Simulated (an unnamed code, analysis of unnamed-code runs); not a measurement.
**monolayer MgBr2 with V_Mg**

We look for the structure, spin, formation energy and gap states of neutral V_Mg in monolayer MgBr2. Model: a cell of 27 host atoms with 1 Mg taken out.

Method: plane-wave PAW DFT, PBE; supercells relaxed in a periodic cell with vacuum, the primitive cell and the final single points with the Coulomb interaction cut along the normal, in the unnamed code.

The database entry behind the starting cell has ideal inner coordinates that were not refined, so it need not match the best structure at ambient conditions.

## (1) The starting structure

The cell holds 26 atoms: 8 Mg and 18 Br. Cell: a = 11.641 Å, b = 11.641 Å, c = 33.000 Å, α = 90.0°, β = 90.0°, γ = 120.0°. It derives from MgBr2 (MgBr2 monolayer (from P-3m1)), repeated 3×3×1. Vacuum lies along c. Nearest the centre at fractional (0.444, 0.556, 0.500): Br16 at 2.70 Å, Br6 at 2.70 Å, Br17 at 2.70 Å, Br25 at 2.70 Å, Br13 at 2.70 Å, Br14 at 2.70 Å, Mg4 at 3.88 Å, Mg15 at 3.88 Å.

As a file:

```xyz
26
Lattice="11.6409 0.0000 0.0000 -5.8205 10.0813 0.0000 0.0000 0.0000 33.0000" Properties=species:S:1:pos:R:3
Mg    0.0000    2.2403   16.5000
Br    0.0000    0.0000   18.0083
Br    1.9402    1.1201   14.9917
Mg   -1.9402    5.6007   16.5000
Br   -1.9402    3.3604   18.0083
Br    0.0000    4.4806   14.9917
Mg   -3.8803    8.9612   16.5000
Br   -3.8803    6.7209   18.0083
Br   -1.9402    7.8410   14.9917
Mg    3.8803    2.2403   16.5000
Br    3.8803    0.0000   18.0083
Br    5.8205    1.1201   14.9917
Br    1.9402    3.3604   18.0083
Br    3.8803    4.4806   14.9917
Mg    0.0000    8.9612   16.5000
Br    0.0000    6.7209   18.0083
Br    1.9402    7.8410   14.9917
Mg    7.7606    2.2403   16.5000
Br    7.7606    0.0000   18.0083
Br    9.7008    1.1201   14.9917
Mg    5.8205    5.6007   16.5000
Br    5.8205    3.3604   18.0083
Br    7.7606    4.4806   14.9917
Mg    3.8803    8.9612   16.5000
Br    3.8803    6.7209   18.0083
Br    5.8205    7.8410   14.9917
```

The cell's shortest repeat is 11.6 Å.

## (2) The perfect sheet

One layer is cut from the bulk crystal and relaxed, atoms and in-plane cell, with the Coulomb interaction cut along the normal so that the layer doesn't feel its images.

File cell/input.yaml:

```yaml
crystal:
  lattice:
    - [3.81, 0.0, 0.0]
    - [-1.905, 3.299557, 0.0]
    - [0.0, 0.0, 27.13]
  atoms:
    - { symbol: Mg, position: [0.3333333, 0.6666667, 0.5] }
    - { symbol: Br, position: [0.0, 0.0, 0.5576852] }
    - { symbol: Br, position: [0.6666667, 0.3333333, 0.4423148] }
  periodic: [true, true, false]
basis:
  ecutwfc: 420
  xc_grid: 2
hamiltonian:
  xc: pbe
  pseudopotentials: { kind: paw, paw: { folder: soft_1 } }
kpoints:
  mp_grid: { grid: [10, 10, 1] }
scf:
  occupations: { method: fermi_dirac, width: 0.02 }
  max_iter: 80
relax:
  f_tol: 0.005
  max_steps: 60
  cell: {}
output:
  forces: true
checkpoint:
  write: "../cell.run"
  compress: false
  write_wavefunctions: false
  write_every: 100000
```

Launch:

```sh
dft run input.yaml --threads 32 --pin off --max-ram 84787MiB --backend cuda --events-out ev --progress --plain --runs-dir out --max-vram 78GiB
```

Numbers of over 12 decimals in the logs are rounded to 6 here.

The log of the run:

```text
Warning: crystal.periodic: the lattice vector that does not repeat stood 0.000° off the slab's normal, 27.130 Å along it as the deck builds it. The run solves the slab on a vector along the normal, 30 [...]
crystal.periodic: the lattice vector that does not repeat stood 0.000° off the slab's normal, 27.130 Å along it as the deck builds it. The run solves the slab on a vector along the normal, 30.060 Å lo [...]
Engine: dft, aarch64-unknown-linux-gnu
[...]
Pseudopotential: Mg, paw, valence charge 10, recommended cutoff 420 eV (normal), soft_1/Mg.paw
Pseudopotential: Br, paw, valence charge 7, recommended cutoff 420 eV (normal), soft_1/Br.paw
Functional definition: PBE
[...]
Crystal: 3 atoms, lattice volume = 377.894 Å³
Basis set: ecut = 420 eV, 7409 PW (Γ), exchange–correlation on 54×54×432 points (8 copies of the dense FFT grid, shifted against one another)
Bands: 16, of which v1, the nominal top of the filled ones, is band 12 counted from 1 (11 counted from 0)
[...]
Space group: P-3m1 (ITA 164), of the structure as read, at distance tolerance 7.2e-5 Å
k-points: 14 of 100
[...]
basis re-selected at this cell: Δ(F+E_penalty+E_count) = -1.255e-4 eV, ΔP = +0.000 N/m vs the last step (what re-selecting the basis moved, of the pressure what is left beyond the Pulay correction tha [...]
SCF converged after 7 iterations
Free energy (F): -7494.711929 eV
[...]
Fermi energy:    -5.018971 eV
--- Per-component energies (eV) ---
[...]
--- Forces (eV/Å), atoms counted from 1 ---
[...]
--- 2D stress c σ (N/m, compression-positive) ---
[...]
P = ½ c Tr σ = 0.0179 N/m
--- Band table (eV; the first three rows and the last of 14) ---
[...]
--- Relaxed structure (5 steps of the walk, 5 accepted, 1 SCFs on fresh bases) ---
[...]
```

It took 3.3 s on 1 × NVIDIA GB200 with 32 threads of Arm Neoverse V2, shared host; peak memory 1.1 GiB.

The in-plane vectors went from 3.810 and 3.810 Å, as in the bulk, to 3.880 and 3.880 Å; the layer is 3.02 Å thick between its outer atoms.

## (3) Does the sheet stay flat and symmetric?

The defect-free supercell is relaxed from atoms displaced by 0.08 Å at random. A buckling or a charge-density wave of the sheet itself would otherwise be counted to the defect.

File pristine.relax/input.yaml:

```yaml
crystal:
  lattice:
    - [11.6409054813, 0.0, 0.0]
    - [-5.8204527407, 10.0813198699, 0.0]
    - [0.0, 0.0, 15.0]
  atoms:
    - { symbol: Mg, position: [0.1111111111, 0.2222222222, 0.5] }
    - { symbol: Br, position: [0.0, 0.0, 0.6005518402] }
    - { symbol: Br, position: [0.2222222222, 0.1111111111, 0.3994481598] }
    - { symbol: Mg, position: [0.1111111111, 0.5555555556, 0.5] }
[... 17 atom lines left out ...]
    - { symbol: Mg, position: [0.7777777778, 0.5555555556, 0.5] }
    - { symbol: Br, position: [0.6666666667, 0.3333333333, 0.6005518402] }
    - { symbol: Br, position: [0.8888888889, 0.4444444444, 0.3994481598] }
    - { symbol: Mg, position: [0.7777777778, 0.8888888889, 0.5] }
    - { symbol: Br, position: [0.6666666667, 0.6666666667, 0.6005518402] }
    - { symbol: Br, position: [0.8888888889, 0.7777777778, 0.3994481598] }
basis:
  ecutwfc: 420
  xc_grid: 2
hamiltonian:
  xc: pbe
  pseudopotentials: { kind: paw, paw: { folder: soft_1 } }
kpoints:
  mp_grid: { grid: [2, 2, 1] }
scf:
  occupations: { method: fermi_dirac, width: 0.01 }
  max_iter: 80
output:
  forces: true
relax:
  f_tol: 0.015
  max_steps: 100
  random_displacement: { amplitude: 0.08, seed: 3897 }
```

The log of the run:

```text
[...]
Crystal: 27 atoms, lattice volume = 1760.335 Å³
Basis set: ecut = 420 eV, 34449 PW (Γ), exchange–correlation on 160×160×216 points (8 copies of the dense FFT grid, shifted against one another)
Bands: 135, of which v1, the nominal top of the filled ones, is band 108 counted from 1 (107 counted from 0)
[...]
k-points: 4
[...]
SCF iter   1: F=—  HF=-67454.153978 eV  |F-HF|=—  |Δ(HF+E_count)|=         —  Δρ=1.53e-2  dr2=7.68e0  ethr=3.10e-3  ⟨swp⟩=8.2  Hψ=2350  notcnv=0  defer=60
[...]
SCF iter   4: F=—  HF=-67452.404085 eV  |F-HF|=—  |Δ(HF+E_count)|=   1.21e-7  Δρ=2.74e-6  dr2=1.38e-7  ethr=2.24e-9  ⟨swp⟩=2.0  Hψ=683  notcnv=0  defer=73
SCF iter   5: F=-67452.404085 eV  HF=-67452.404085 eV  |F-HF|=5.17e-9  |Δ(HF+E_count)|=   5.51e-8  Δρ=8.57e-7  dr2=8.58e-9  ethr=4.63e-11  ⟨swp⟩=4.0  Hψ=1816  notcnv=0
SCF 4 converged in 5 iterations: F = -67452.404085 eV  dr2 = 8.58e-9
[...]
relax step   4: F+E_penalty+E_count = -67452.40408489 eV  Δ(F+E_penalty+E_count) = -5.191e-4 eV  max|allowed force component| = 1.449e-3 eV/Å  Δτ_max = 0.0129 Å  (5 SCF iters, accepted)
SCF converged after 5 iterations
Free energy (F): -67452.404085 eV
[...]
Fermi energy:    -0.976388 eV
[...]
--- Forces (eV/Å), atoms counted from 1 ---
[...]
--- Relaxed structure (4 steps of the walk, 4 accepted, 0 SCFs on fresh bases) ---
[...]
```

The job ended after 2.2 s (1 × NVIDIA GB200 with 32 threads; peak memory 1.2 GiB; 9.6 s of CPU time).

At a 2×2×1 Γ-centred mesh the symmetric supercell lies within 1 meV an atom of the primitive cell's dense mesh.

It returns to the energy of the symmetric cell, so the symmetric sheet is kept as the host.

## (4) Band edges against the vacuum level

With the interaction cut along the normal, the potential far from the sheet is the zero of energy, so band edges and defect states of different cells share one scale, as long as a cell has no dipole along the normal.

File host/input.yaml:

```yaml
crystal:
  lattice:
    - [3.8803018271, 0.0, 0.0]
    - [-1.9401509136, 3.3604399566, 0.0]
    - [0.0, 0.0, 33.0]
  atoms:
    - { symbol: Mg, position: [0.3333333333, 0.6666666667, 0.5] }
    - { symbol: Br, position: [0.0, 0.0, 0.5457053819] }
    - { symbol: Br, position: [0.6666666667, 0.3333333333, 0.4542946181] }
  periodic: [true, true, false]
basis:
  ecutwfc: 420
  xc_grid: 2
hamiltonian:
  xc: pbe
  pseudopotentials: { kind: paw, paw: { folder: soft_1 } }
kpoints:
  mp_grid: { grid: [6, 6, 1] }
  band_path: { path: [VBM, CBM], npoints: 1 }
scf:
  occupations: { method: fixed }
  max_iter: 80
output:
  forces: true
  eigenvalues: true
  write_potential: true
  volumetric_format: npy
```

The log of the run:

```text
[...]
Crystal: 3 atoms, lattice volume = 430.304 Å³
Basis set: ecut = 420 eV, 8499 PW (Γ), exchange–correlation on 54×54×450 points (8 copies of the dense FFT grid, shifted against one another)
Bands: 16, of which v1, the nominal top of the filled ones, is band 12 counted from 1 (11 counted from 0)
[...]
k-points: 7 of 36
[...]
SCF iter   2: F=—  HF=-7494.713918 eV  |F-HF|=—  |Δ(HF+E_count)|=   2.26e-1  Δρ=4.41e-3  dr2=8.47e-2  ethr=3.10e-3  ⟨swp⟩=2.9  Hψ=251  notcnv=0  defer=13
[...]
SCF iter   7: F=—  HF=-7494.711568 eV  |F-HF|=—  |Δ(HF+E_count)|=   9.47e-7  Δρ=5.61e-6  dr2=3.60e-7  ethr=1.02e-8  ⟨swp⟩=3.0  Hψ=216  notcnv=0  defer=13
SCF iter   8: F=-7494.711568 eV  HF=-7494.711568 eV  |F-HF|=4.96e-8  |Δ(HF+E_count)|=   1.05e-7  Δρ=2.01e-6  dr2=5.66e-8  ethr=4.17e-10  ⟨swp⟩=25.6  Hψ=1408  notcnv=0
SCF 1 converged in 8 iterations: F = -7494.711568 eV  dr2 = 5.66e-8
[...]
SCF converged after 8 iterations
Free energy (F): -7494.711568 eV
[...]
Fermi energy:    -7.414896 eV
[...]
--- Forces (eV/Å), atoms counted from 1 ---
[...]
--- Band table (eV; the first three rows and the last of 7) ---
[...]
```

Elapsed: 1.9 s, on 1 × NVIDIA GB200 with 32 threads; peak memory 1.4 GiB.

The band edges were searched for over the zone, on the density of this mesh. The valence top lies 7.41 eV and the conduction bottom 2.65 eV below the vacuum level: a gap of 4.77 eV.

## (5) Relaxing the neutral defect

Atoms start from random displacements, so no symmetry is imposed. The relaxation runs in a plain periodic cell, 17 Å high against 33 Å with the cut-off, with 14 Å between the perfect sheet and its image; that is cheaper, but a defect with a dipole feels the field of its images there. Several total moments are run in turn (0 without spin polarisation, the others held), because an open shell can settle in more than one spin state.

File q0_M2.relax_smeared/input.yaml:

```yaml
crystal:
  lattice:
    - [11.64090548, 0.0, 0.0]
    - [-5.82045274, 10.08131987, 0.0]
    - [0.0, 0.0, 17.0]
  atoms:
    - { symbol: Mg, position: [0.11111111, 0.22222222, 0.5] }
    - { symbol: Br, position: [0.0, 0.0, 0.58872221] }
    - { symbol: Br, position: [0.22222222, 0.11111111, 0.41127779] }
    - { symbol: Mg, position: [0.11111111, 0.55555556, 0.5] }
    - { symbol: Br, position: [0.0, 0.33333333, 0.58872221] }
    - { symbol: Br, position: [0.22222222, 0.44444444, 0.41127779] }
    - { symbol: Mg, position: [0.11111111, 0.88888889, 0.5] }
    - { symbol: Br, position: [0.0, 0.66666667, 0.58872221] }
    - { symbol: Br, position: [0.22222222, 0.77777778, 0.41127779] }
    - { symbol: Mg, position: [0.44444444, 0.22222222, 0.5] }
    - { symbol: Br, position: [0.33333333, 0.0, 0.58872221] }
    - { symbol: Br, position: [0.55555556, 0.11111111, 0.41127779] }
    - { symbol: Br, position: [0.33333333, 0.33333333, 0.58872221] }
    - { symbol: Br, position: [0.55555556, 0.44444444, 0.41127779] }
    - { symbol: Mg, position: [0.44444444, 0.88888889, 0.5] }
    - { symbol: Br, position: [0.33333333, 0.66666667, 0.58872221] }
    - { symbol: Br, position: [0.55555556, 0.77777778, 0.41127779] }
    - { symbol: Mg, position: [0.77777778, 0.22222222, 0.5] }
    - { symbol: Br, position: [0.66666667, 0.0, 0.58872221] }
    - { symbol: Br, position: [0.88888889, 0.11111111, 0.41127779] }
    - { symbol: Mg, position: [0.77777778, 0.55555556, 0.5] }
    - { symbol: Br, position: [0.66666667, 0.33333333, 0.58872221] }
    - { symbol: Br, position: [0.88888889, 0.44444444, 0.41127779] }
    - { symbol: Mg, position: [0.77777778, 0.88888889, 0.5] }
    - { symbol: Br, position: [0.66666667, 0.66666667, 0.58872221] }
    - { symbol: Br, position: [0.88888889, 0.77777778, 0.41127779] }
basis:
  ecutwfc: 420
  xc_grid: 2
hamiltonian:
  xc: pbe
  pseudopotentials: { kind: paw, paw: { folder: soft_1 } }
kpoints:
  mp_grid: { grid: [2, 2, 1] }
magnetization:
  spin_polarized: true
  initial_magnetization: 2
  spin_locking: { lock_magnetization: hard }
scf:
  occupations: { method: fermi_dirac, width: 0.01 }
  max_iter: 80
output:
  forces: true
relax:
  f_tol: 0.02
  max_steps: 80
  random_displacement: { amplitude: 0.05, seed: 3848 }
```

The log of the run:

```text
[...]
Crystal: 26 atoms, lattice volume = 1995.047 Å³
Basis set: ecut = 420 eV, 39075 PW (Γ), exchange–correlation on 160×160×240 points (8 copies of the dense FFT grid, shifted against one another)
Bands: 130, of which v1, the nominal top of the filled ones, is band 103 counted from 1 (102 counted from 0)
[...]
k-points: 4
[...]
SCF iter   1: F=—  HF=-65523.511776 eV  |F-HF|=—  |Δ(HF+E_count)|=         —  Δρ=7.66e-3 (↑7.66e-3 ↓6.73e-3)  dr2=6.25e0  dr2_m=1.79e-1  M=2.000 μB ∫|m|=2.043 μB  β_m=0.30  ethr=3.08e-3  ⟨swp⟩=4.5  Hψ [...]
[...]
SCF 1 converged in 18 iterations: F = -65521.943828 eV  dr2 = 3.95e-7
[...]
relax step   1: F+E_penalty+E_count = -65521.94382754 eV  Δ(F+E_penalty+E_count) = +0.000e0 eV  max|allowed force component| = 3.566e-1 eV/Å  Δτ_max = 0.0000 Å  (18 SCF iters, dr2 threshold 1.00e-5 eV [...]
[...]
SCF 4 converged in 12 iterations: F = -65522.153594 eV  dr2 = 6.33e-10
[...]
relax step   4: F+E_penalty+E_count = -65522.15359369 eV  Δ(F+E_penalty+E_count) = -2.413e-3 eV  max|allowed force component| = 5.646e-3 eV/Å  Δτ_max = 0.0194 Å  (12 SCF iters, accepted)
SCF converged after 12 iterations
[...]
Free energy (F): -65522.153594 eV
[...]
Fermi energy:    -3.834031 (↑ -1.530257, ↓ -3.834031) eV
[...]
--- Forces (eV/Å), atoms counted from 1 ---
[...]
--- Relaxed structure (4 steps of the walk, 4 accepted, 0 SCFs on fresh bases) ---
[...]
```

Elapsed: 5.3 s, on 1 × NVIDIA GB200 with 32 threads; peak memory 1.4 GiB.

In the next tables energies count from the displaced start, and moves from the positions in the input.

Step by step:

```
step  energy less that of the first step (eV)  largest force component (eV/Å)
   1                                   0.0000                          0.3566
   2                                  -0.1134                          0.2557
   3                                  -0.2074                          0.0439
   4                                  -0.2098                          0.0056
```

The atoms that moved most (Å, from the sites as typed, ahead of the random displacement, the mean shift of all atoms taken out):

```
atom      dx      dy      dz  length
Br25   0.111   0.063   0.051   0.137
 Br6  -0.109  -0.064  -0.051   0.137
Br16  -0.104   0.059   0.041   0.126
Br14   0.103  -0.059  -0.042   0.126
Br17   0.001   0.115  -0.033   0.120
Br13  -0.002  -0.115   0.035   0.120
 Mg4   0.047  -0.001  -0.004   0.047
Mg21  -0.046   0.000   0.002   0.046
```

The relaxed structure:

```xyz
26
Lattice="11.6409 0.0000 0.0000 -5.8205 10.0813 0.0000 0.0000 0.0000 17.0000" Properties=species:S:1:pos:R:3
Mg    0.0232    2.2772    8.4980
Br    0.0113   -0.0029   10.0108
Br    1.9404    1.1102    6.9751
Mg   -1.8927    5.5988    8.4990
Br   -1.9446    3.3559   10.0246
Br   -0.1087    4.4154    6.9435
Mg   -3.8790    8.9592    8.4798
Br   -3.8764    6.7283   10.0110
Br   -1.9451    7.8436    6.9776
Mg    3.8583    2.2771    8.4998
Br    3.8723   -0.0035   10.0101
Br    5.8301    1.1218    6.9960
Br    1.9393    3.2445   10.0460
Br    3.9842    4.4204    6.9525
Mg    0.0226    8.9228    8.5059
Br   -0.1031    6.7783   10.0521
Br    1.9418    7.9547    6.9613
Mg    7.7606    2.2389    8.5267
Br    7.7612    0.0073   10.0317
Br    9.6908    1.1192    6.9955
Mg    5.7750    5.5993    8.5054
Br    5.8262    3.3560   10.0276
Br    7.7591    4.4695    6.9945
Mg    3.8587    8.9213    8.5097
Br    3.9917    6.7827   10.0625
Br    5.8260    7.8423    6.9814
```

The atoms nearest to the centre after the run:

```
atom  distance (Å)
Br17         2.812
Br13         2.818
Br14         2.822
Br16         2.823
 Br6         2.833
Br25         2.837
 Mg4         3.833
Mg21         3.835
Mg24         3.835
Mg15         3.836
 Mg1         3.837
Mg10         3.837
```

All neutral relaxations:

```
moment (μB)  filling        outcome  structures computed  largest displacement from the input (Å)  added thickness (Å)   time
          0    fixed  not converged                    -                                        -                    -  2.3 s
          0  smeared      converged                    4                                     0.21                 0.17  2.9 s
          2  smeared      converged                    4                                     0.14                 0.10  5.3 s
```

With the common shift of the atoms taken out, the largest displacement is 0.14 Å, and the sheet with its defect is 0.10 Å thicker than the perfect one.

(Continued in part 2 of 2.)

[Logs are printed without paths, hosts, clocks, repeated set-up lines and the standing remarks that a program may print on its own settings, such as how far it seeks lower states.]

[Hosts, paths, dates, database ids (printed as entryN), source tags and the programs' standing remarks are cut or masked in the printed files.]

[Maps of the electrostatic potential energy from the unnamed code leave out the sawtooth potential of an applied field or a dipole correction, so their vacuum need not be flat.]
